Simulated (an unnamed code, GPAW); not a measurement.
**How little is enough? Convergence of the optics of ZnBr2 (model structure)**

Numerical settings are varied one series at a time, to find where the response of ZnBr2 (model structure) stops changing. The cell is first relaxed with the unnamed code.

Method: DFT, PBE, plane-wave PAW (GPAW data sets), scalar-relativistic, RPA, optical limit, in GPAW 26.7.0.

Most raw output is cut from this account.

## (1) The starting structure

The cell holds 3 atoms: 2 Br and 1 Zn. Its edges and angles: a = 3.718 Å, b = 3.718 Å, c = 29.575 Å, α = 90.0°, β = 90.0°, γ = 60.0°. All Mn replaced by Zn in a single layer of MnBr2. Vacuum lies along c. The height across the vacuum is the one that the program set for its solve, not the one typed.

Structure file:

```cif
data_structure
_symmetry_space_group_name_H-M 'P 1'
_symmetry_Int_Tables_number 1
_cell_length_a 3.7181
_cell_length_b 3.7181
_cell_length_c 29.5746
_cell_angle_alpha 90.000
_cell_angle_beta 90.000
_cell_angle_gamma 60.000
_cell_volume 354.07
loop_
_atom_site_label
_atom_site_type_symbol
_atom_site_fract_x
_atom_site_fract_y
_atom_site_fract_z
_atom_site_occupancy
Br1 Br 0.66667 0.66667 0.27256 1
Br2 Br 0.33333 0.33333 0.37018 1
Zn3 Zn 0.00000 0.00000 0.32137 1
```

## (2) Relaxation

Spectra hang on bond lengths, so the cell is first brought to its minimum.

The input, input.yaml:

```yaml
crystal:
  lattice:
    - [3.7180892369, 5.8e-09, 0.0]
    - [1.8590446134, 3.2199597356, 0.0]
    - [0.0, 0.0, 19.00877751]
  atoms:
    - { symbol: Br, position: [0.6666666667, 0.6666666667, 0.42405312] }
    - { symbol: Br, position: [0.3333333333, 0.3333333333, 0.57594688] }
    - { symbol: Zn, position: [0.0, 0.0, 0.5] }
  periodic: [true, true, false]
kpoints:
  mp_grid: { grid: [7, 7, 1] }
scf:
  occupations: { method: fermi_dirac, width: 0.05 }
hamiltonian:
  xc: pbe
output:
  forces: true
  stress: true
relax:
  f_tol: 0.02
  max_steps: 50
  cell: {}
```

Started as:

```
> dft run input.yaml --threads 1 --pin off --max-ram 5120MiB --backend cpu --events-out ev --progress --plain --runs-dir out
```

Elapsed: 15 s, on 1 thread of Arm Neoverse V2, shared host; peak memory 0.48 GiB.

The relaxation ends with a largest force component of 0.0010 eV/Å.

## (3) Ground state

First the ground state: is it a metal or has it a gap?

The cell differs from the one that the last finished run ended in (c 29.575 → 19.009 Å).

The input, gs.py:

```python
from ase import Atoms
from ase.dft.bandgap import bandgap
from gpaw import GPAW, PW, FermiDirac

atoms = Atoms(['Br', 'Br', 'Zn'],
              cell=[[3.798026133874, 0.000000005923, 0.000000000000],
                    [1.899013061807, 3.289187119134, 0.000000000000],
                    [0.000000000000, 0.000000000000, 19.008777510000]],
              scaled_positions=[[0.666666666667, 0.666666666667, 0.421958422900],
                                [0.333333333333, 0.333333333333, 0.578041577100],
                                [1.000000000000, 1.000000000000, 0.500000000000]],
              pbc=[True, True, False])
atoms.calc = GPAW(mode=PW(500), xc='PBE', kpts={'size': (7, 7, 1), 'gamma': True},
                  occupations=FermiDirac(0.05), maxiter=150, txt='gs.txt')
print('energy (eV)', atoms.get_potential_energy())
print('Fermi level (eV)', atoms.calc.get_fermi_level())
print('valence electrons', atoms.calc.get_number_of_electrons())
print('gap (eV)', bandgap(atoms.calc, output=None)[0])
print('direct gap (eV)', bandgap(atoms.calc, direct=True, output=None)[0])
atoms.calc.write('gs.gpw')
```

Started as:

```
> OMP_NUM_THREADS=1 python gs.py
```

There is a gap, 3.52 eV on this mesh (points off the mesh can give less), so no carriers' term is needed.

## (4) Bands for the response

The response needs many more empty bands than the density does.

The input, nscf.py:

```python
from ase.dft.bandgap import bandgap
from gpaw import GPAW, FermiDirac

calc = GPAW('gs.gpw').fixed_density(kpts={'size': (17, 17, 1), 'gamma': True}, nbands=67, convergence={'bands': 61},
                                    occupations=FermiDirac(0.001), txt='nscf.txt')
print('gap (eV)', bandgap(calc, output=None)[0])
print('direct gap (eV)', bandgap(calc, direct=True, output=None)[0])
print('top band over the Fermi level (eV)', min(calc.get_eigenvalues(kpt=k)[60] for k in range(len(calc.get_ibz_k_points()))) - calc.get_fermi_level())
calc.write('full.gpw', mode='all')
```

Started as:

```
> OMP_NUM_THREADS=1 python nscf.py
```

## (5) Dielectric function, RPA

Transitions between filled and empty bands, summed over the zone, give the optical response, so mesh, band count and broadening shape it.

The induced potential is part of this response.

The input, df.py:

```python
from gpaw.response.df import DielectricFunction

df = DielectricFunction('full.gpw', frequencies={'type': 'nonlinear', 'domega0': 0.03, 'omega2': 8},
                        ecut=60,
                        eta=0.15,
                        nbands=61,
                        truncation='2D',
                        txt='df.txt')
for direction in ['x']:
    df.get_polarizability(xc='RPA', direction=direction, filename=f'df_{direction}.csv')
```

Started as:

```
> OMP_NUM_THREADS=1 python df.py
```

The absorbance of the free sheet, E ∥ x has structure finer than the step of the table below, so its rows give means over 0.5 eV, whole bins alone (the curve runs from 0 to 15.0 eV). Peaks (eV: height): 5.22: 9.27, 6.66: 13.6, 8.21: 9.95, 9.28: 10.2.

Values under the direct gap are tails of Lorentzian lines. Table of absorbance of the free sheet, E ∥ x by photon energy; means over each step:

| photon energy (eV) | absorbance of the free sheet, E ∥ x (%) |
| --- | --- |
| 0.5 | 0.00201 |
| 1.0 | 0.00799 |
| 1.5 | 0.0195 |
| 2.0 | 0.0401 |
| 2.5 | 0.0786 |
| 3.0 | 0.167 |
| 3.5 | 0.587 |
| 4.0 | 2.31 |
| 4.5 | 3.42 |
| 5.0 | 6.42 |
| 5.5 | 7.92 |
| 6.0 | 7.66 |
| 6.5 | 12.1 |
| 7.0 | 11.3 |
| 7.5 | 7.60 |
| 8.0 | 8.99 |
| 8.5 | 8.80 |
| 9.0 | 9.00 |
| 9.5 | 9.42 |
| 10.0 | 8.59 |
| 10.5 | 8.50 |
| 11.0 | 7.32 |
| 11.5 | 6.87 |
| 12.0 | 6.70 |
| 12.5 | 6.37 |
| 13.0 | 5.53 |
| 13.5 | 5.25 |
| 14.0 | 5.63 |
| 14.5 | 4.63 |

## (6) K-mesh of the sum at mesh points

A plain sum over mesh points converges slowly, because sharp features of the joint density of states are sampled at few places.

df.py is that of step 5.

Each run of this series follows a band step on its own mesh, and only the first axis is run.

| k-mesh of the sum at mesh points | static polarisability along x (Å) | against the last (%) | curve against the last (%) |
| --- | --- | --- | --- |
| 7×7×1 | 1.629 | +0.59 | 14.6 |
| 9×9×1 | 1.62 | +0.07 | 8.5 |
| 12×12×1 | 1.619 | -0.01 | 5.8 |
| 17×17×1 | 1.619 | +0.00 | 0.0 |

The curve's departure is the area between Im ε of a run and of the last, over the area under the last, as far as both reach.

The absorbance of the free sheet has structure finer than the step of the table below, so its rows give means over 0.5 eV, whole bins alone (the curve runs from 0 to 15.0 eV). Peaks (eV: height): 7×7×1 5.22: 8.97, 6.49: 12.7, 7.55: 10.6, 8.03: 10.9, 8.89: 10.2, 10.74: 9.41, 11.48: 7.57; 12×12×1 5.32: 9.24, 6.93: 14.1, 8.27: 10.0, 9.22: 10.3; 17×17×1 5.22: 9.27, 6.66: 13.6, 8.21: 9.95, 9.28: 10.2.

The runs together. Table of absorbance of the free sheet by photon energy; means over each step:

| photon energy (eV) | 7×7×1 (%) | 12×12×1 (%) | 17×17×1 (%) |
| --- | --- | --- | --- |
| 0.5 | 0.00206 | 0.00201 | 0.00201 |
| 1.0 | 0.00818 | 0.00799 | 0.00799 |
| 1.5 | 0.0201 | 0.0195 | 0.0195 |
| 2.0 | 0.0415 | 0.0401 | 0.0401 |
| 2.5 | 0.0826 | 0.0787 | 0.0786 |
| 3.0 | 0.184 | 0.167 | 0.167 |
| 3.5 | 0.837 | 0.621 | 0.587 |
| 4.0 | 2.07 | 2.19 | 2.31 |
| 4.5 | 3.34 | 3.41 | 3.42 |
| 5.0 | 7.24 | 6.43 | 6.42 |
| 5.5 | 7.11 | 8.04 | 7.92 |
| 6.0 | 8.56 | 7.65 | 7.66 |
| 6.5 | 12.0 | 11.8 | 12.1 |
| 7.0 | 8.82 | 11.8 | 11.3 |
| 7.5 | 9.44 | 7.25 | 7.60 |
| 8.0 | 9.71 | 8.98 | 8.99 |
| 8.5 | 8.02 | 8.79 | 8.80 |
| 9.0 | 9.69 | 9.10 | 9.00 |
| 9.5 | 8.97 | 9.39 | 9.42 |
| 10.0 | 8.06 | 8.48 | 8.59 |
| 10.5 | 9.01 | 8.65 | 8.50 |
| 11.0 | 7.36 | 7.29 | 7.32 |
| 11.5 | 6.81 | 6.87 | 6.87 |
| 12.0 | 6.47 | 6.64 | 6.70 |
| 12.5 | 6.59 | 6.40 | 6.37 |
| 13.0 | 5.59 | 5.50 | 5.53 |
| 13.5 | 4.93 | 5.33 | 5.25 |
| 14.0 | 5.89 | 5.50 | 5.63 |
| 14.5 | 4.56 | 4.69 | 4.63 |

Even the cheapest run, 7×7×1, lies within 1 % of the last. The curve still moves by 6 % between the last two runs.

## (7) Number of bands

Each empty band adds transitions at higher energy and a little to the static response.

df.py, as its differences from that of step 6:

```diff
@@ -5,3 +5,3 @@
                         eta=0.15,
-                        nbands=61,
+                        nbands=17,
                         truncation='2D',
```

The other runs of the series differ from it in this setting alone.

| number of bands | static polarisability along x (Å) | against the last (%) |
| --- | --- | --- |
| 17 bands | 1.317 | -18.69 |
| 20 bands | 1.479 | -8.66 |
| 27 bands | 1.588 | -1.90 |
| 42 bands | 1.612 | -0.45 |
| 61 bands | 1.619 | +0.00 |

The absorbance of the free sheet has structure finer than the step of the table below, so its rows give means over 0.2 eV, whole bins alone (the curve runs from 0 to 5.47 eV). Peaks (eV: height): 17 bands 5.27: 9.20; 27 bands 5.22: 9.12; 61 bands 5.22: 9.27.

The runs together. Table of absorbance of the free sheet by photon energy; means over each step:

| photon energy (eV) | 17 bands (%) | 27 bands (%) | 61 bands (%) |
| --- | --- | --- | --- |
| 0.2 | 3.0e-4 | 3.2e-4 | 3.2e-4 |
| 0.4 | 0.00115 | 0.00120 | 0.00120 |
| 0.6 | 0.00259 | 0.00270 | 0.00271 |
| 0.8 | 0.00468 | 0.00487 | 0.00488 |
| 1.0 | 0.00749 | 0.00779 | 0.00781 |
| 1.2 | 0.0111 | 0.0116 | 0.0116 |
| 1.4 | 0.0158 | 0.0164 | 0.0164 |
| 1.6 | 0.0216 | 0.0224 | 0.0224 |
| 1.8 | 0.0289 | 0.0299 | 0.0300 |
| 2.0 | 0.0381 | 0.0394 | 0.0395 |
| 2.2 | 0.0500 | 0.0515 | 0.0517 |
| 2.4 | 0.0652 | 0.0672 | 0.0674 |
| 2.6 | 0.0856 | 0.0880 | 0.0884 |
| 2.8 | 0.114 | 0.117 | 0.118 |
| 3.0 | 0.156 | 0.160 | 0.161 |
| 3.2 | 0.224 | 0.230 | 0.231 |
| 3.4 | 0.361 | 0.370 | 0.372 |
| 3.6 | 0.717 | 0.735 | 0.740 |
| 3.8 | 1.43 | 1.47 | 1.48 |
| 4.0 | 2.45 | 2.51 | 2.53 |
| 4.2 | 2.64 | 2.69 | 2.71 |
| 4.4 | 3.01 | 3.07 | 3.09 |
| 4.6 | 3.75 | 3.81 | 3.84 |
| 4.8 | 4.11 | 4.15 | 4.21 |
| 5.0 | 6.11 | 6.16 | 6.28 |
| 5.2 | 8.68 | 8.66 | 8.80 |

From 42 bands on, the result stays within 1 % of the last run.

## (8) Local-field cutoff

This series holds local fields. The dielectric matrix grows with this cutoff, and its cost grows faster.

df.py, as its differences from that of step 7:

```diff
@@ -3,5 +3,5 @@
 df = DielectricFunction('full.gpw', frequencies={'type': 'nonlinear', 'domega0': 0.03, 'omega2': 8},
-                        ecut=60,
+                        ecut=10,
                         eta=0.15,
-                        nbands=17,
+                        nbands=61,
                         truncation='2D',
```

The other runs of the series differ from it in this setting alone.

| local-field cutoff | static polarisability along x (Å) | against the last (%) | main peak (eV) | curve against the last (%) |
| --- | --- | --- | --- | --- |
| 10 eV | 1.929 | +20.23 | 6.58 | 22.7 |
| 20 eV | 1.652 | +2.95 | 6.61 | 6.4 |
| 40 eV | 1.632 | +1.73 | 6.61 | 4.2 |
| 60 eV | 1.619 | +0.92 | 6.66 | 1.7 |
| 100 eV | 1.604 | +0.00 | 6.69 | 0.0 |

The absorbance of the free sheet has structure finer than the step of the table below, so its rows give means over 0.5 eV, whole bins alone (the curve runs from 0 to 15.0 eV). Peaks (eV: height): 10 eV 5.22: 11.9, 6.60: 16.1, 8.15: 13.0, 9.15: 13.2; 40 eV 5.22: 9.72, 6.60: 13.3, 8.21: 9.86, 9.22: 10.2; 100 eV 5.27: 8.96, 6.71: 13.6, 8.21: 10.0, 9.28: 10.6.

The runs together. Table of absorbance of the free sheet by photon energy; means over each step:

| photon energy (eV) | 10 eV (%) | 40 eV (%) | 100 eV (%) |
| --- | --- | --- | --- |
| 0.5 | 0.00246 | 0.00206 | 0.00196 |
| 1.0 | 0.00976 | 0.00821 | 0.00780 |
| 1.5 | 0.0238 | 0.0201 | 0.0191 |
| 2.0 | 0.0488 | 0.0414 | 0.0390 |
| 2.5 | 0.0952 | 0.0815 | 0.0763 |
| 3.0 | 0.199 | 0.174 | 0.161 |
| 3.5 | 0.677 | 0.625 | 0.562 |
| 4.0 | 2.60 | 2.46 | 2.21 |
| 4.5 | 4.12 | 3.63 | 3.27 |
| 5.0 | 8.77 | 6.87 | 6.15 |
| 5.5 | 9.30 | 8.04 | 7.76 |
| 6.0 | 9.17 | 7.72 | 7.54 |
| 6.5 | 14.5 | 12.0 | 12.0 |
| 7.0 | 11.7 | 10.7 | 11.4 |
| 7.5 | 8.84 | 7.25 | 7.69 |
| 8.0 | 12.0 | 8.79 | 9.04 |
| 8.5 | 11.2 | 8.68 | 8.93 |
| 9.0 | 12.2 | 8.95 | 9.15 |
| 9.5 | 11.7 | 9.29 | 9.73 |
| 10.0 | 11.5 | 8.56 | 8.70 |
| 10.5 | 10.2 | 8.58 | 8.48 |
| 11.0 | 8.27 | 7.40 | 7.27 |
| 11.5 | 7.71 | 6.95 | 6.85 |
| 12.0 | 7.42 | 6.77 | 6.69 |
| 12.5 | 6.59 | 6.39 | 6.37 |
| 13.0 | 5.91 | 5.55 | 5.53 |
| 13.5 | 5.88 | 5.32 | 5.25 |
| 14.0 | 5.71 | 5.65 | 5.64 |
| 14.5 | 4.37 | 4.59 | 4.64 |

From 60 eV on, the result stays within 1 % of the last run. The whole curve is within 5 % from 40 eV on.

## (9) What came out

| Item | Value |
| --- | --- |
| k-mesh of the sum at mesh points | 7×7×1 (1.629 Å) |
| number of bands | 42 bands (1.612 Å) |
| local-field cutoff | 60 eV (1.619 Å) |

Settings that hold the static response within 1 %: local-field cutoff: 60 eV; number of bands: 42 bands; k-mesh of the sum at mesh points: 7×7×1. The static response is most sensitive to the local-field cutoff, where the cheapest run is off by 20.2 %. For the whole curve within 5 %: local-field cutoff: 40 eV. Converging each setting alone doesn't prove that they hold together. Convergence concerns the numerics only. Excitons and phonon-assisted transitions are missing; PBE gaps are as a rule too small, which pulls the onset down and the polarisability up. The sum runs over mesh points, so small or evenly spaced maxima can still be ripples of the mesh. GPAW gives the polarisability directly, with the Coulomb interaction cut off across the sheet. The mesh misses the corner K of the hexagonal zone, so gaps read from it can be too wide where band edges lie there. In this version of GPAW the matrix elements of the optical limit are incomplete, which can lower ε − 1 by up to a tenth where first-row anions or d states rule, and shift it by more in d metals. Besides steps told in other documents, this task had 1 step that the program refused or didn't finish; those not told in a step above aren't shown.

[Machine, clock and banner lines and Python warnings are left out of the logs.]

[Logs are printed without paths, hosts, clocks, repeated set-up lines and the standing remarks that a program may print on its own settings, such as how far it seeks lower states.]

[Hosts, paths, dates, database ids (printed as entryN), source tags and the programs' standing remarks are cut or masked in the printed files.]
